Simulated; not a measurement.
# Charge state +2 of V_N (site 1) in Si3N4 (P6_3/m), part 2 of 2

Wanted: the geometry of V_N (site 1) at charge +2 in Si3N4 (P6_3/m), and the states that it brings. We take a cell of 126 host atoms with 1 N taken out.

Plane-wave PAW DFT, PBEsol; relaxation and single points of a defect supercell at fixed charge in a uniform background.

So far: The structure; Relaxation, PBEsol.

## Step 3: Levels and charges at this geometry

Level of this step: plane-wave PAW DFT, PBEsol; single point of a charged defect supercell on the structure relaxed with PBEsol; PAW set soft_1.

Defect states can disperse in a cell of this size, so the energy is taken again at a 2×2×2 shifted mesh, on the relaxed structure. This run also reports how far each state near the gap is spread, and the spin density at the nuclei.

The sampling is now a 2×2×2 shifted mesh.

The input, qp2_M1.point/input.yaml:

```yaml
crystal:
  checkpoint: "../qp2_M1.relax.run"
  host: checkpoint
total_charge: 2
basis:
  ecutwfc: 420
  xc_grid: 2
hamiltonian:
  xc: pbesol
  pseudopotentials: { kind: paw, paw: { folder: soft_1 }, xc_functional: pbe }
kpoints:
  mp_grid: { grid: [2, 2, 2], shift: [0.5, 0.5, 0.5] }
magnetization:
  spin_polarized: true
  initial_magnetization: 1
  spin_locking: { lock_magnetization: hard }
scf:
  occupations: { method: fermi_dirac, width: 0.01 }
  max_iter: 60
output:
  forces: true
  eigenvalues: true
  charged_corrections:
    epsilon: [4.29, 4.29, 4.37]
    static_epsilon: [8.29, 8.29, 8.25]
    defect_position: [0.576408, 0.453208, 0.583333]
  eigenstates: { localisation: true }
  populations: true
  efg: {}
  band_densities: [{ bands: [v1, v1] }, { bands: [c1, c1] }]
  write_density: true
  write_potential: true
  volumetric_format: npy
checkpoint:
  read: "../qp2_M1.relax.run"
  write: "../qp2_M1.point.run"
  compress: false
  write_wavefunctions: false
  write_every: 100000
```

Command:

```sh
$ dft run input.yaml --threads 4 --pin off --max-ram 15073MiB --backend cpu --events-out ev --progress --plain --runs-dir out
```

Numbers of over 12 decimals in the logs are rounded to 6 here.

The program printed:

```text
[...]
crystal.checkpoint: the structure is that of <dir>, a `relax` run, at its step 7: its result, under pbesol at a charge of 2 e; 125 atoms read, 0 with a starting moment; crystal.structure_sha256 for this input is
[...]
Crystal: 125 atoms, lattice volume = 1260.175 Å³
Basis set: ecut = 420 eV, 24581 PW (Γ), exchange–correlation on 180×180×120 points (8 copies of the dense FFT grid, shifted against one another)
Bands: 410, of which v1, the nominal top of the filled ones, is band 285 counted from 1 (284 counted from 0)
Symmetry: 1 space group operations
[...]
k-points: 4 of 8 (time reversal used)
[...]
Stability of the state it starts from, as read at its close in the collinear treatment: not read negative (Ritz values of 1 − χ₀K, real part plus size of imaginary part, from 1.1 to 1.4, by its mixing steps under no symmetry); [...]
Starting moments: Σ|m| = 1 μB on 125 of 125 sites; this step starts from the density that it was given
[...]
iter 1 solved again at ethr=5.33e-6 eV; its pass at ethr=3.10e-3 eV (dr2=3.03e-2 eV) is discarded
[...]
SCF iter  11: F=-60597.454731 eV  HF=-60597.454731 eV  |F-HF|=2.31e-8  |Δ(HF+E_count)|=   5.47e-9  Δρ=5.10e-7 (↑3.46e-7 ↓5.10e-7)  dr2=2.83e-8  dr2_m=2.84e-10  M=1.000 μB ∫|m|=1.077 μB  ethr=1.26e-11  ⟨swp⟩=7.2  Hψ=16378  notcnv=0
SCF 1 converged in 11 iterations: F = -60597.454731 eV  dr2 = 2.83e-8
[...]
SCF converged after 11 iterations
[...]
Magnetization: 1.0000 μB (285.0000 up, 284.0000 down)
Absolute magnetization: 1.0785 μB (∫|ρ↑−ρ↓|, with the PAW one-centre terms)
[...]
Per-site moments (μB) at R_I (Å): [(-0.000133426, 0.707081), (-0.000121112, 0.705346), (-0.000196411, 0.706029), [... 122 left out ...]
Free energy (F): -60597.454731 eV
[...]
Internal energy: -60597.448708 eV  (E = F + TS)
E sigma→0 (E₀):  -60597.451720 eV
Entropy (-TS):   -0.006022 eV (-0.048 meV/atom)
Fermi energy:    8.423824 (↑ 9.635557, ↓ 8.403707) eV
[...]
--- Forces (eV/Å), atoms counted from 1 ---
  atom   1  Si     0.05141347    -0.05668713    -0.00610782
  atom   2  Si     0.00932275    -0.06391548     0.00403206
  [... 53 atoms left out ...]
  atom  56  Si    -0.00898514    -0.03862969     0.00790705
  [... 2 atoms left out ...]
  atom  59  Si    -0.00944900     0.04205987     0.01637495
  [... 2 atoms left out ...]
  atom  62  N     -0.00488246     0.02402515     0.00153040
  [... 3 atoms left out ...]
  atom  66  N     -0.00802314    -0.00593565     0.00092891
  [... 7 atoms left out ...]
  atom  74  N     -0.01392628     0.02042182    -0.01035989
  [... 6 atoms left out ...]
  atom  81  N     -0.00431185    -0.01710153    -0.00569711
  [... 18 atoms left out ...]
  atom 100  Si     0.00775210     0.02521717    -0.00887519
  [... 6 atoms left out ...]
  atom 107  N      0.00203781    -0.01771302     0.01179289
  [... 7 atoms left out ...]
  atom 115  N     -0.01299827     0.01754282     0.00510768
  [... 6 atoms left out ...]
  atom 122  N     -0.00902469    -0.02038519     0.00792640
  [... 3 atoms left out ...]
  max |Σ_I F_I| component: 6.30e-6 eV/Å
--- PAW observables at the nuclei: V_zz in 10²¹ V/m², potentials from the cell's mean, atoms counted from 1 ---
  [... 110 lines on atoms farther from the defect left out ...]
  atom  56  Si V_zz =    +6.644204   η = 0.0316   by run symmetry: allowed
            electrostatic potential = -1359.741212 V   contact ρ = 12822.297895 e/Å³   contact ρ_s (e/Å³): all electrons -0.005917, valence -0.005717
  [... 4 lines on atoms farther from the defect left out ...]
  atom  59  Si V_zz =    +4.123899   η = 0.3988   by run symmetry: allowed
[...]
atom  62  N  V_zz =    -4.774202   η = 0.4666   by run symmetry: allowed
[...]
atom  66  N  V_zz =    -4.014632   η = 0.3589   by run symmetry: allowed
[...]
atom  74  N  V_zz =    -4.104334   η = 0.3652   by run symmetry: allowed
[...]
atom  81  N  V_zz =    -4.451865   η = 0.3441   by run symmetry: allowed
[...]
atom 100  Si V_zz =    +4.120862   η = 0.3995   by run symmetry: allowed
[...]
atom 107  N  V_zz =    -4.014463   η = 0.3594   by run symmetry: allowed
[...]
atom 115  N  V_zz =    -4.107452   η = 0.3607   by run symmetry: allowed
[...]
atom 122  N  V_zz =    -4.455426   η = 0.3463   by run symmetry: allowed
[...]
F Makov-Payne    = n/a  (the rows are of the electrons' constant alone; dft place-levels tells what screens the charge)
[...]
--- Band table (eV; the first three rows and the last of 8) ---
[...]
[... further k-points left out ...]
--- Löwdin populations: 125 sites ---
  site symbol       q [e]    m [muB]
     0     Si      2.6177    -0.0013
     1     Si      2.6140    -0.0011
  [... 53 atoms left out ...]
    55     Si      2.8292    -0.0001
  [... 2 atoms left out ...]
    58     Si      2.8843     0.0003
  [... 2 atoms left out ...]
    61      N      5.8934     0.0105
  [... 3 atoms left out ...]
    65      N      5.8849     0.0069
  [... 7 atoms left out ...]
    73      N      5.8769     0.0050
  [... 6 atoms left out ...]
    80      N      5.8808     0.0066
  [... 18 atoms left out ...]
    99     Si      2.8841     0.0003
  [... 6 atoms left out ...]
   106      N      5.8851     0.0068
  [... 7 atoms left out ...]
   114      N      5.8769     0.0051
  [... 6 atoms left out ...]
   121      N      5.8807     0.0067
  [... 3 atoms left out ...]
  spilling = 0.014159 (of n_electrons = 569.000000)
--- Band densities, each state counted as filled ---
  window                                       electrons  max residual (eV)  cut levels
  bands: [v1, v1]                    1.000000 + 1.000000             3.3e-5           0
  bands: [c1, c1]                    1.000000 + 1.000000             3.7e-5           0
```

Run time: 7 min. Hardware: 4 threads of Arm Neoverse V2, shared host; peak memory 9.4 GiB; 28 min of CPU time.

Under PBEsol at a 2×2×2 shifted mesh the largest force component on this structure is 0.11 eV/Å, so it isn't at rest in these settings.

States next to the filling edge at the first k-point, on the run's own zero (eigenstates.tsv). The participation number counts the atoms that a state is spread over, of 125; bands count from 0.

| spin | band | energy (eV) | occupation | participation | largest share on | share |
| --- | --- | --- | --- | --- | --- | --- |
| down | 279 | 8.087 | 1.00 | 22.5 | N19 | 0.09 |
| down | 280 | 8.105 | 1.00 | 54.5 | N22 | 0.05 |
| down | 281 | 8.186 | 1.00 | 36.9 | N103 | 0.06 |
| down | 282 | 8.293 | 1.00 | 52.9 | N105 | 0.05 |
| down | 283 | 8.302 | 1.00 | 35.3 | N104 | 0.07 |
| down | 284 | 8.395 | 0.70 | 42.8 | N63 | 0.05 |
| down | 285 | 10.842 | 0.00 | 7.2 | Si100 | 0.24 |
| down | 286 | 11.211 | 0.00 | 7.8 | Si56 | 0.28 |
| down | 287 | 12.751 | 0.00 | 17.9 | Si56 | 0.14 |
| down | 288 | 13.397 | 0.00 | 109.5 | Si14 | 0.02 |
| down | 289 | 13.446 | 0.00 | 107.9 | Si55 | 0.02 |
| up | 279 | 8.027 | 1.00 | 21.0 | N19 | 0.09 |
| up | 280 | 8.065 | 1.00 | 60.5 | N22 | 0.03 |
| up | 281 | 8.144 | 1.00 | 36.8 | N103 | 0.07 |
| up | 282 | 8.239 | 1.00 | 28.9 | N105 | 0.06 |
| up | 283 | 8.260 | 1.00 | 71.0 | N104 | 0.03 |
| up | 284 | 8.344 | 1.00 | 49.5 | N64 | 0.05 |
| up | 285 | 10.837 | 0.00 | 7.2 | Si100 | 0.24 |
| up | 286 | 11.207 | 0.00 | 7.8 | Si56 | 0.28 |
| up | 287 | 12.746 | 0.00 | 17.8 | Si56 | 0.14 |
| up | 288 | 13.394 | 0.00 | 109.4 | Si14 | 0.02 |
| up | 289 | 13.442 | 0.00 | 107.9 | Si55 | 0.02 |

Valence electrons by atom (Löwdin), nearest atoms first, with the excess over far atoms of the same element, which can also hold differences between inequivalent host sites (the log counts sites from 0):

| atom | distance from the centre (Å) | electrons | excess |
| --- | --- | --- | --- |
| Si100 | 1.66 | 2.884 | 0.268 |
| Si59 | 1.67 | 2.884 | 0.268 |
| Si56 | 1.70 | 2.829 | 0.213 |
| N62 | 2.68 | 5.893 | -0.008 |
| N122 | 2.70 | 5.881 | -0.021 |
| N81 | 2.70 | 5.881 | -0.021 |
| N115 | 2.71 | 5.877 | -0.025 |
| N74 | 2.72 | 5.877 | -0.025 |

The atoms' spheres hold 0.71 of the 1 μB, none over 0.03 μB.

Isotropic hyperfine couplings from the contact spin densities (Fermi contact term with core polarisation, no dipolar part), the largest:

| atom | isotope | distance from the centre (Å) | contact spin density (e/Å³) | A (MHz) |
| --- | --- | --- | --- | --- |
| Si3 | 29Si | 5.73 | -0.0221 | 2.9 |
| Si86 | 29Si | 5.72 | -0.0219 | 2.9 |
| Si6 | 29Si | 6.39 | -0.0209 | 2.8 |
| Si18 | 29Si | 8.00 | -0.0207 | 2.7 |
| Si45 | 29Si | 4.96 | -0.0206 | 2.7 |
| Si48 | 29Si | 4.95 | -0.0206 | 2.7 |
| Si60 | 29Si | 6.89 | -0.0205 | 2.7 |
| Si89 | 29Si | 4.95 | -0.0205 | 2.7 |
| Si101 | 29Si | 6.89 | -0.0205 | 2.7 |
| Si11 | 29Si | 6.58 | -0.0200 | 2.6 |

Spin density in the ab plane at fractional z = 0.583, through the centre, with atoms of Si and N within 0.45 Å of it.

Ten even steps from '0' (-0.05 × 1e-2 e/Å³) to '9' (1.77 × 1e-2 e/Å³), each cell a mean:
```
0000000000000000000000012100000000000
0000000000000000000000000000000000000
0000000000000000000000000000000000000
0000000012100000000000000000000012200
0000000386310000000002100000000024100
0000001139410000002424100000000231000
0000000022000000013300000000000110000
3100000000000000000000000000000000001
1000000000000000000000000000000000001
0000000000000000000000000000000000000
0000000000000000000000000000000000000
0000000023100000000000000000000000000
0000000153000000000000000000000003420
0000002630000000000000000000002759610
0000001210000000000000000000014721000
0000000000001100000000000000001000000
0000000000000000000000000000000000000
0000000000000000000000000000000000000
0000000000000000000000000000000000000
0000000000000000000024310000000002200
0000000002200000000056200000000149521
0000013535100000002761000000000125830
0000013200000000002210000000000012200
0000000000000000000000003410000000000
```
Columns run along a (13.0 Å), rows up along b (13.0 Å). Atoms in or near the plane, at fractional coordinates: Si at (0.02, 0.81), Si at (0.35, 0.48), Si at (0.69, 0.14), Si at (0.20, 0.22), Si at (0.53, 0.88), Si at (0.86, 0.55), Si at (0.12, 0.65), Si at (0.46, 0.31), Si at (0.79, 0.98), N at (0.00, 0.67), N at (0.34, 0.34), N at (0.67, 0.00), N at (0.21, 0.46), N at (0.55, 0.12) and more.

Electrostatic potential energy in the ab plane at fractional z = 0.583, through the centre, with atoms of Si and N within 0.45 Å of it. With pseudopotentials it is smooth inside the atoms' cores, unlike the true potential.

Ten even steps from '0' (-38 eV) to '9' (14 eV), each cell a mean:
```
9999999999999999999877621252463489999
9999999999999999986323577862235899999
8667899999998999852642689887789999999
3324799986678998732336899999999986686
6625899720179999865533699999988500352
3368998301699999996101799999986202652
4478755568999999995236999999998778876
0154332589999999998889999999999999861
2543633799999999999999999999999887730
8742357999999999999999999999997432467
9877889999998756789999998899863462589
9999999865773322689999988999842335899
9999986101534734899999999999875543589
9999883125632358998899999999997300499
9999998788864357765689999999997225899
9999999999830035332379999999999888999
9999999877521452552689999999999999999
9999985323678852247899999999999999999
8999843643799887789999999766789999999
9998622337899999999876785322589998668
9998765423799999987300443652799961028
9999984002899999985114632347899710279
9999984247999999998788875458875556899
9999998889999999999999840026332379999
```
Columns run along a (13.0 Å; values clipped at the 3rd and 97th percentile), rows up along b (13.0 Å). Atoms in or near the plane, at fractional coordinates: Si at (0.02, 0.81), Si at (0.35, 0.48), Si at (0.69, 0.14), Si at (0.20, 0.22), Si at (0.53, 0.88), Si at (0.86, 0.55), Si at (0.12, 0.65), Si at (0.46, 0.31), Si at (0.79, 0.98), N at (0.00, 0.67), N at (0.34, 0.34), N at (0.67, 0.00), N at (0.21, 0.46), N at (0.55, 0.12) and more.

Valence density in the ab plane at fractional z = 0.583, through the centre, with atoms of Si and N within 0.45 Å of it. It is the smooth field of the valence electrons, not physical close to the nuclei.

Ten even steps from '0' (0.0 e/Å³) to '9' (3.5 e/Å³), each cell a mean:
```
0000000000000000000001378631000000000
0000000000000000000001232110000000000
0000000000000000000001100000000000000
0000000013321000000011100000000023321
0000000379730000001366310000001489631
1110002698310000013898300000013796311
5421012331000000014763100000001221012
9841001100000000001110000000000000137
7420000000000000000000000000000001268
1100000000000000000000000000000001232
0000000000000000000000000000000000100
0000000134210000000000000000000011100
0000013798410000000000000000001256410
0000025874211111000000000000002699510
0000012210024642100000000000003674100
0000000000159962100000000000001110000
0000000001377521000000000000000000000
0000000001221100000000000000000000000
0000000001000000000000000000000000000
0000000111100000000124311000000001331
0000002466200000002699521000000148962
0000015997200000013885211111000279730
0000015752000000012221013542101343100
0000011110000000000000148973100110000
```
Columns run along a (13.0 Å), rows up along b (13.0 Å). Atoms in or near the plane, at fractional coordinates: Si at (0.02, 0.81), Si at (0.35, 0.48), Si at (0.69, 0.14), Si at (0.20, 0.22), Si at (0.53, 0.88), Si at (0.86, 0.55), Si at (0.12, 0.65), Si at (0.46, 0.31), Si at (0.79, 0.98), N at (0.00, 0.67), N at (0.34, 0.34), N at (0.67, 0.00), N at (0.21, 0.46), N at (0.55, 0.12) and more.

From the caveats of place-levels on the PBEsol run of this state at a 2×2×2 shifted mesh, each cut to its opening words:

- charge +2 (1 μB): it parts from the run at its places by a charge that spreads by about 2.4 Å along one vector (1.5 Å or more is wide), by its potential at epsilon [4.29, 4.29, [...]
- charge +2 (1 μB): a band-filling correction moves a carrier to the host's band edge, which changes its energy by -0.612 eV
- charge +2 (1 μB): its alignment with the host at atomic sites is doubtful: the mean over the far sites moves by +0.0880 eV from their farther parts to their nearer, more than [...]
- charge +2 (1 μB): its displacements don't fall off away from the defect: farther atoms stand 0.014 Å off the host's places
- charge +2 (1 μB): its moments are held at its close (magnetization.spin_locking), by a field of 0.020 eV a Bohr magneton, and its energy and levels are of the state that this [...]

## Step 4: Results

| Property | Result |
| --- | --- |
| charge | +2 |
| total moment | 1.00 μB, locked in the input |
| energy gained in the first finished relaxation of this state as set up | 5.80 eV, from the randomly displaced start |
| largest displacement from the ideal sites | 0.09 Å |
| atoms nearest to the centre | Si 1.66, Si 1.67, Si 1.70, N 2.68, N 2.70, N 2.70, N 2.71, N 2.72 Å |
| states at the filling edge | filled in part |

What this shows: At charge +2 the cell relaxes by 5.80 eV from its start (a figure that depends in part on that start) in its first finished relaxation; after the last one (PBEsol) atoms stand up to 0.09 Å from the ideal sites. place-levels (PBEsol) holds charge +2 at 1 μB, and puts (+3/+2) at 0.00 eV (with band filling) and (+2/+1) at 0.00 eV (with band filling) above the valence top, with a gap of 4.36 eV. The energy fell by 5.799 eV from the randomly displaced start; against the sites as typed, N115 ends farthest off, by 0.09 Å, once the mean shift is taken out. Against a neutral run at the same places, place-levels reads the difference in charge as wide (2.45 Å where it is widest against the cell, wide from 1.49 Å); the carrier so read can be that of either run. Under PBEsol at a 2×2×2 shifted mesh, some levels at the filling edge are filled in part, under a smearing of 0.01 eV. Under PBEsol at a 2×2×2 shifted mesh, the place-levels run that reads this state adds a band-filling term of -0.61 eV, which it does where it finds carriers beyond a band edge of the host. Under PBEsol the spin or a carrier reads as spread out; as far as it is, those hyperfine couplings shrink as the cell grows and aren't those of a centre alone. Keep in mind: the images are only 8.6 Å apart; PBEsol makes the gap too small and tends to spread out bound carriers; force components of up to 0.11 eV/Å remain in a run at the final settings.

[Logs are printed without paths, hosts, clocks, repeated set-up lines and the standing remarks that a program may print on its own settings, such as how far it seeks lower states.]

[Hosts, paths, dates, database ids (printed as entryN), source tags and the programs' standing remarks are cut or masked in the printed files.]

[A defect's name tells the site on which it was built; relaxed atoms can leave that site.]

[For some hosts the program warned that the k-mesh of the response run may be too coarse for force constants and the static dielectric constant; such warnings are not shown here.]
